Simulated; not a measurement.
# PtSe2 (model structure): what the settings do to the optical spectrum

Settings are changed, step by step, from a base run on PtSe2 (model structure). The cell was made here by substitution or stacking, whether or not such a phase is known.

Method: DFT, PBE, plane-wave PAW, default files, scalar-relativistic, independent-particle optical response without local fields.

**1. The starting structure**

The cell holds 3 atoms: 1 Pt and 2 Se. Its edges and angles: a = 3.695 Å, b = 3.695 Å, c = 28.592 Å, α = 90.0°, β = 90.0°, γ = 120.0°. All Te replaced by Se in a single layer of Te2Pt. Vacuum lies along c. The height across the vacuum is the one that the program set for its solve, not the one typed.

**2. Relaxation**

Spectra hang on bond lengths, so the cell is first brought to its minimum.

This step: DFT, PBE, plane-wave PAW, default files, scalar-relativistic, relaxation.

The input, input.yaml:

```yaml
crystal:
  lattice:
    - [3.69465049, 0.0, 0.0]
    - [-1.84732524, 3.19966118, 0.0]
    - [0.0, 0.0, 18.6005]
  atoms:
    - { symbol: Pt, position: [0.33333333, 0.66666667, 0.5] }
    - { symbol: Se, position: [0.0, 0.0, 0.56440672] }
    - { symbol: Se, position: [0.66666667, 0.33333333, 0.43559328] }
  periodic: [true, true, false]
kpoints:
  mp_grid: { grid: [8, 8, 1] }
scf:
  occupations: { method: fermi_dirac, width: 0.05 }
hamiltonian:
  xc: pbe
  pseudopotentials: { kind: paw }
output:
  forces: true
  stress: true
relax:
  f_tol: 0.02
  max_steps: 50
  cell: {}
```

Started as:

```
$ dft run input.yaml --threads 4 --pin off --max-ram 8192MiB --backend cpu --events-out ev --progress --plain --runs-dir out
```

Numbers of over 12 decimals in the logs are rounded to 6 here.

The program printed:

```text
[...]
F+E_penalty+E_count = -23462.36051818 eV   max|allowed force component| = 4.211e-3 eV/Å   (the final SCF, on the basis selected at the relaxed cell)
  cell:  # Å, volume = 347.9076 Å³
    - [3.748387, -2.9287377069968967e-9, 0]
    - [-1.874194, 3.246199, 0]
    - [0, 0, 28.59198878144]
  atoms:
    - { symbol: Pt, position: [0.333333, 0.666667, 0.325275] }
    - { symbol: Se, position: [1.268474513195794e-18, -4.642938958827583e-19, 0.371010] }
    - { symbol: Se, position: [0.666667, 0.333333, 0.279539] }
[key lines of the parts left out:]
SCF converged after 8 iterations
Free energy (F): -23462.360518 eV
Fermi energy:    -5.012548 eV
P = ½ c Tr σ = -0.0051 N/m
```

Elapsed: 6.1 s, on 4 threads of Intel Xeon Platinum 8559C (Emerald Rapids), shared host; peak memory 0.75 GiB; 19 s of CPU time.

With the open boundary the program solves in a cell lengthened to 28.6 Å along the normal; volumes below are of that cell.

Step by step:

```
step  energy less that of the first step (eV)  largest force component (eV/Å)  volume (Å³)
   1                                   0.0000                          1.8257       338.00
   2                                  -0.2001                          0.7758       343.36
   3                                  -0.2598                          0.0968       347.67
   4                                  -0.2606                          0.0044       347.91
  5*                                  -0.2610                          0.0042       347.91
```

Relaxation steps marked * repeat the geometry before them on a plane-wave basis chosen anew for their cell, so energy and pressure can jump there.

Forces are held to the 12 operations that the run works with; a distortion that breaks them can't arise in this run.

```
cell as run  before  after  change
      a (Å)   3.695  3.748  +1.5 %
      b (Å)   3.695  3.748  +1.5 %
```

The atoms that moved most (Å, along periodic axes as changes of fractional coordinates times the final cell, across vacuum about the mean position):

```
atom     dx     dy      dz  length
 Se2  0.000  0.000   0.110   0.110
 Se3  0.000  0.000  -0.110   0.110
```

The relaxed structure:

```xyz
3
Lattice="3.7484 0.0000 0.0000 -1.8742 3.2462 0.0000 0.0000 0.0000 28.5920" Properties=species:S:1:pos:R:3
Pt    0.0000    2.1641    9.3003
Se    0.0000    0.0000   10.6079
Se    1.8742    1.0821    7.9926
```

The relaxation ends with a largest force component of 0.0042 eV/Å.

**3. Spectrum**

The spectrum is a sum over vertical transitions between filled and empty bands at the fixed density, so many empty bands are needed.

This step: DFT, PBE, plane-wave PAW, default files, scalar-relativistic, independent-particle optical response without local fields.

The input, input.yaml:

```yaml
crystal:
  lattice:
    - [3.7483871991, -2.9e-09, 0.0]
    - [-1.874193597, 3.2461985391, 0.0]
    - [0.0, 0.0, 17.62]
  atoms:
    - { symbol: Pt, position: [0.3333333333, 0.6666666667, 0.5] }
    - { symbol: Se, position: [0.0, 0.0, 0.5742150651] }
    - { symbol: Se, position: [0.6666666667, 0.3333333333, 0.4257849349] }
kpoints:
  mp_grid: { grid: [8, 8, 1] }
scf:
  occupations: { method: fixed }
hamiltonian:
  xc: pbe
  pseudopotentials: { kind: paw }
output:
  optics:
    e_range: [0, 15]
    de: 0.05
    sigma: 0.1
    nscf_kmesh: { grid: [15, 15, 1] }
    bands: { spectra_wanted_up_to: 15 }
```

The program printed:

```text
[...]
Crystal: 3 atoms, lattice volume = 214.400 Å³
Basis set: ecut = 420 eV, 4175 PW (Γ)
Bands: 30, of which v1, the nominal top of the filled ones, is band 25 counted from 1 (24 counted from 0)
[...]
k-points: 10 of 64
[...]
SCF 1 converged in 10 iterations: F = -23462.360502 eV  dr2 = 4.80e-13
[...]
SCF converged after 10 iterations
Free energy (F): -23462.360502 eV
[...]
Fermi energy:    -0.659778 eV
[...]
(head of the table of spectra)
# eps_inf(xx yy zz) = 7.094643 7.094643 3.688452
# eps_inf_bands = all
# eps_inf_summed_bands(xx yy zz) = 7.051725 7.051725 3.643986
# eps_inf_completed(xx yy zz) = 7.094643 7.094643 3.688452
# k_sum = mesh_cells
# eps2_relative_error = 0.0014
# eps_inf_relative_error = 0.0038
# f_sum_n_eff(xx yy zz) = 21.585638 21.585638 21.412203 of n_electrons = 50.000000
# f_sum_n_eff_momentum_only(xx yy zz) = 18.238442 18.238442 18.041836
# n_bands = 69
# n_bands_set_by = photon_energy
# valid_up_to_ev = 20.591208
# evaluated_top_ev = 122.000000
# all_electron_strengths = true
# band_completion = completed
# lanczos_steps = 8
# wanted_up_to_ev = 15.000000
# change_inside_cells = 0.0003 (estimated)
```

Wall time 15 s (4 threads); peak memory 1.3 GiB.

This step gave:

* static polarisability along x: 8.546 Å
* onset (0.5 % absorbance, or the direct gap if higher): 1.551 eV
* strongest absorbance peak: 6.347 eV
* peak absorbance: 20.90 %
* least direct gap on the mesh: 1.551 eV
* bands summed: 69
* spectra valid up to: 20.59 eV
* program's estimate of the k-sum error in Im epsilon: 0.14 %
* electrons in the f-sum: 21.59

The absorbance of the free sheet, E ∥ x or y has structure finer than the step of the table below, so its rows give means over 0.5 eV, whole bins alone (the curve runs from 0 to 15 eV). Peaks (eV: height): 1.85: 19.9, 2.75: 16.2, 3.55: 11.9, 5.10: 7.80, 6.35: 20.9, 10.85: 11.7, 12.30: 15.6.

The absorbance of the free sheet, E ∥ x or y by photon energy; means over each step:

```
photon energy (eV)  absorbance of the free sheet, E ∥ x or y (%)
               1.0                                        8.9e-5
               1.5                                          6.95
               2.0                                          16.1
               2.5                                          12.5
               3.0                                          12.0
               3.5                                          10.3
               4.0                                          8.02
               4.5                                          6.00
               5.0                                          6.35
               5.5                                          6.48
               6.0                                          15.6
               6.5                                          16.8
               7.0                                          11.5
               7.5                                          6.30
               8.0                                          4.95
               8.5                                          4.57
               9.0                                          4.63
               9.5                                          7.07
              10.0                                          7.35
              10.5                                          8.73
              11.0                                          10.5
              11.5                                          10.2
              12.0                                          10.3
              12.5                                          10.7
              13.0                                          8.54
              13.5                                          7.49
              14.0                                          7.14
              14.5                                          6.73
```

**4. Scissors of 1.5 eV**

A scissors shift moves all empty bands up rigidly, as a cheap stand-in for the quasiparticle correction.

Edit input.yaml of step 3 so:

```diff
@@ -21,2 +21,3 @@
     sigma: 0.1
+    scissors: 1.5
     nscf_kmesh: { grid: [15, 15, 1] }
```

The program printed:

```text
[...]
Crystal: 3 atoms, lattice volume = 214.400 Å³
Basis set: ecut = 420 eV, 4175 PW (Γ)
Bands: 30, of which v1, the nominal top of the filled ones, is band 25 counted from 1 (24 counted from 0)
[...]
k-points: 10 of 64
[...]
SCF 1 converged in 10 iterations: F = -23462.360502 eV  dr2 = 4.80e-13
[...]
SCF converged after 10 iterations
Free energy (F): -23462.360502 eV
[...]
Fermi energy:    -0.659778 eV
[...]
(head of the table of spectra)
# eps_inf(xx yy zz) = 4.909079 4.909079 2.985124
# eps_inf_bands = all
# eps_inf_summed_bands(xx yy zz) = 4.861987 4.861987 2.935940
# eps_inf_completed(xx yy zz) = 4.909079 4.909079 2.985124
# k_sum = mesh_cells
# eps2_relative_error = 0.0014
# eps_inf_relative_error = 0.0038
# f_sum_n_eff(xx yy zz) = 20.935668 20.935668 20.682000 of n_electrons = 50.000000
# f_sum_n_eff_momentum_only(xx yy zz) = 17.797070 17.797070 17.558638
# n_bands = 63
# n_bands_set_by = photon_energy
# valid_up_to_ev = 21.000564
# evaluated_top_ev = 121.500000
# all_electron_strengths = true
# band_completion = completed
# lanczos_steps = 9
# wanted_up_to_ev = 15.000000
# change_inside_cells = 0.0007 (estimated)
```

The job ended after 14 s (4 threads; peak memory 1.3 GiB; 52 s of CPU time).

Numbers from this step:

```
static polarisability along x                         : 5.481 Å
onset (0.5 % absorbance, or the direct gap if higher) : 3.051 eV
strongest absorbance peak                             : 3.329 eV
peak absorbance                                       : 30.39 %
least direct gap on the mesh                          : 3.051 eV
bands summed                                          : 63
spectra valid up to                                   : 21.00 eV
electrons in the f-sum                                : 20.94
```

The absorbance of the free sheet has structure finer than the step of the table below, so its rows give means over 0.25 eV, whole bins alone (the curve runs from 0 to 15 eV). Peaks (eV: height): base run 1.850: 19.9, 2.750: 16.2, 3.550: 11.9, 5.100: 7.80, 6.350: 20.9, 10.850: 11.7, 12.300: 15.6; scissors of 1.5 eV 3.350: 30.3, 4.250: 22.7, 5.050: 16.1, 7.850: 24.4, 13.800: 17.1.

The runs together. The absorbance of the free sheet by photon energy; means over each step:

```
photon energy (eV)  base run (%)  scissors of 1.5 eV (%)
              1.00             0                       0
              1.25        0.0718                       0
              1.50          6.14                       0
              1.75          17.4                       0
              2.00          16.3                       0
              2.25          11.5                       0
              2.50          12.0                       0
              2.75          15.4                   0.147
              3.00          11.6                    10.8
              3.25          9.04                    27.3
              3.50          10.9                    25.1
              3.75          10.2                    17.7
              4.00          7.76                    17.8
              4.25          6.12                    21.7
              4.50          6.05                    16.4
              4.75          6.07                    12.6
              5.00          6.28                    14.8
              5.25          5.66                    13.7
              5.50          5.94                    10.3
              5.75          11.2                    8.10
              6.00          16.0                    7.90
              6.25          18.9                    7.84
              6.50          17.2                    8.00
              6.75          12.0                    7.15
              7.00          11.3                    7.42
              7.25         10.00                    13.7
              7.50          5.93                    19.1
              7.75          5.11                    22.3
              8.00          4.98                    20.2
              8.25          4.82                    14.3
              8.50          4.62                    13.3
              8.75          4.14                    11.8
              9.00          4.54                    7.02
              9.25          5.84                    6.03
              9.50          7.52                    5.85
              9.75          6.78                    5.64
             10.00          7.44                    5.39
             10.25          7.95                    4.81
             10.50          8.53                    5.25
             10.75          10.6                    6.72
             11.00          10.6                    8.60
             11.25          9.50                    7.74
             11.50          10.6                    8.46
             11.75          9.65                    9.00
             12.00          9.44                    9.62
             12.25          13.8                    11.9
             12.50          10.0                    11.9
             12.75          8.50                    10.6
             13.00          8.75                    11.8
             13.25          7.89                    10.7
             13.50          7.59                    10.5
             13.75          7.06                    15.2
             14.00          7.29                    11.1
             14.25          6.80                    9.39
             14.50          6.56                    9.64
             14.75          7.00                    8.69
```

The static polarisability goes from 8.55 to 5.48 Å, the least direct gap goes from 1.55 to 3.05 eV, the onset goes from 1.55 to 3.05 eV and the strongest peak, at 6.35 eV before, now lies at 3.33 eV, at about the same cost.

**5. Functional PBEsol**

The cell stays as it is, so only the potential changes with the functional.

This step: DFT, PBEsol, plane-wave PAW, default files, scalar-relativistic, independent-particle optical response without local fields.

Edit input.yaml of step 4 so:

```diff
@@ -14,3 +14,3 @@
 hamiltonian:
-  xc: pbe
+  xc: pbesol
   pseudopotentials: { kind: paw }
@@ -21,3 +21,2 @@
     sigma: 0.1
-    scissors: 1.5
     nscf_kmesh: { grid: [15, 15, 1] }
```

The program printed:

```text
[...]
Crystal: 3 atoms, lattice volume = 214.400 Å³
Basis set: ecut = 420 eV, 4175 PW (Γ)
Bands: 30, of which v1, the nominal top of the filled ones, is band 25 counted from 1 (24 counted from 0)
[...]
k-points: 10 of 64
[...]
SCF 1 converged in 10 iterations: F = -23233.312121 eV  dr2 = 3.80e-13
[...]
SCF converged after 10 iterations
Free energy (F): -23233.312121 eV
[...]
Fermi energy:    -0.722365 eV
[...]
(head of the table of spectra)
# eps_inf(xx yy zz) = 7.253544 7.253544 3.693394
# eps_inf_bands = all
# eps_inf_summed_bands(xx yy zz) = 7.210813 7.210813 3.649158
# eps_inf_completed(xx yy zz) = 7.253544 7.253544 3.693394
# k_sum = mesh_cells
# eps2_relative_error = 0.0014
# eps_inf_relative_error = 0.0038
# f_sum_n_eff(xx yy zz) = 21.629159 21.629159 21.462444 of n_electrons = 50.000000
# f_sum_n_eff_momentum_only(xx yy zz) = 18.274749 18.274749 18.085353
# n_bands = 69
# n_bands_set_by = photon_energy
# valid_up_to_ev = 20.667768
# evaluated_top_ev = 122.100000
# all_electron_strengths = true
# band_completion = completed
# lanczos_steps = 8
# wanted_up_to_ev = 15.000000
# change_inside_cells = 0.0003 (estimated)
```

Elapsed: 14 s, on 4 threads; peak memory 1.3 GiB; 53 s of CPU time.

This step gave:

```
static polarisability along x                         : 8.768 Å
onset (0.5 % absorbance, or the direct gap if higher) : 1.522 eV
strongest absorbance peak                             : 6.294 eV
peak absorbance                                       : 20.39 %
least direct gap on the mesh                          : 1.522 eV
bands summed                                          : 69
spectra valid up to                                   : 20.67 eV
electrons in the f-sum                                : 21.63
```

The absorbance of the free sheet has structure finer than the step of the table below, so its rows give means over 0.5 eV, whole bins alone (the curve runs from 0 to 15 eV). Peaks (eV: height): base run 1.85: 19.9, 2.75: 16.2, 3.55: 11.9, 5.10: 7.80, 6.35: 20.9, 10.85: 11.7, 12.30: 15.6; functional PBEsol 1.80: 20.0, 2.75: 16.2, 3.55: 11.9, 6.30: 20.4, 7.15: 12.5, 10.85: 12.0, 12.25: 15.9.

The runs together. Table of absorbance of the free sheet by photon energy; means over each step:

```
photon energy (eV)  base run (%)  functional PBEsol (%)
               1.0        8.9e-5                 5.1e-4
               1.5          6.95                   8.18
               2.0          16.1                   15.5
               2.5          12.5                   12.5
               3.0          12.0                   11.7
               3.5          10.3                   10.3
               4.0          8.02                   7.98
               4.5          6.00                   5.98
               5.0          6.35                   6.62
               5.5          6.48                   7.26
               6.0          15.6                   16.5
               6.5          16.8                   16.2
               7.0          11.5                   10.9
               7.5          6.30                   6.40
               8.0          4.95                   4.84
               8.5          4.57                   4.64
               9.0          4.63                   4.78
               9.5          7.07                   7.26
              10.0          7.35                   7.41
              10.5          8.73                   8.90
              11.0          10.5                   10.6
              11.5          10.2                   10.2
              12.0          10.3                   10.8
              12.5          10.7                   9.90
              13.0          8.54                   8.49
              13.5          7.49                   7.35
              14.0          7.14                   6.97
              14.5          6.73                   6.61
```

The static polarisability goes from 8.55 to 8.77 Å, the least direct gap goes from 1.55 to 1.52 eV, the onset goes from 1.55 to 1.52 eV and the strongest peak goes from 6.35 to 6.29 eV, at about the same cost.

**6. Another setting tried**

In this try the input is made faulty on purpose, to show what that does.

This step: DFT, PBE, plane-wave PAW, default files, scalar-relativistic, independent-particle optical response without local fields.

Edit input.yaml of step 5 so:

```diff
@@ -13,4 +13,5 @@
   occupations: { method: fixed }
+  max_iter: 60
 hamiltonian:
-  xc: pbesol
+  xc: pbe
   pseudopotentials: { kind: paw }
@@ -20,3 +21,3 @@
     de: 0.05
-    sigma: 0.1
+    sigma: "0.1 ev"
     nscf_kmesh: { grid: [15, 15, 1] }
```

The program printed:

```text
Error: YAML parse error: error: line 22 column 12: unknown unit factor `ev` — a unit is read by its exact case: `eV` is a unit here, `ev` is not
  --> <input>:22:12
   |
20 |     e_range: [0, 15]
21 |     de: 0.05
22 |     sigma: "0.1 ev"
   |            ^ unknown unit factor `ev` — a unit is read by its exact case: `eV` is a unit here, `ev` is not
23 |     nscf_kmesh: { grid: [15, 15, 1] }
24 |     bands: { spectra_wanted_up_to: 15 }
   |
```

Wall time 0.02 s (4 threads); peak memory 0.031 GiB.

The run ended with an error.

The program's message: “Error: YAML parse error: error: line 22 column 12: unknown unit factor `ev` — a unit is read by its exact case: `eV` is a unit here, `ev` is not”

The change that led to it: output.optics.sigma = "0.1 ev".

The cure is to go back to the base run's input.

(Part 1 of 2 ends here.)

[Logs are printed without paths, hosts, clocks, repeated set-up lines and the standing remarks that a program may print on its own settings, such as how far it seeks lower states.]

[Hosts, paths, dates, database ids (printed as entryN), source tags and the programs' standing remarks are cut or masked in the printed files.]
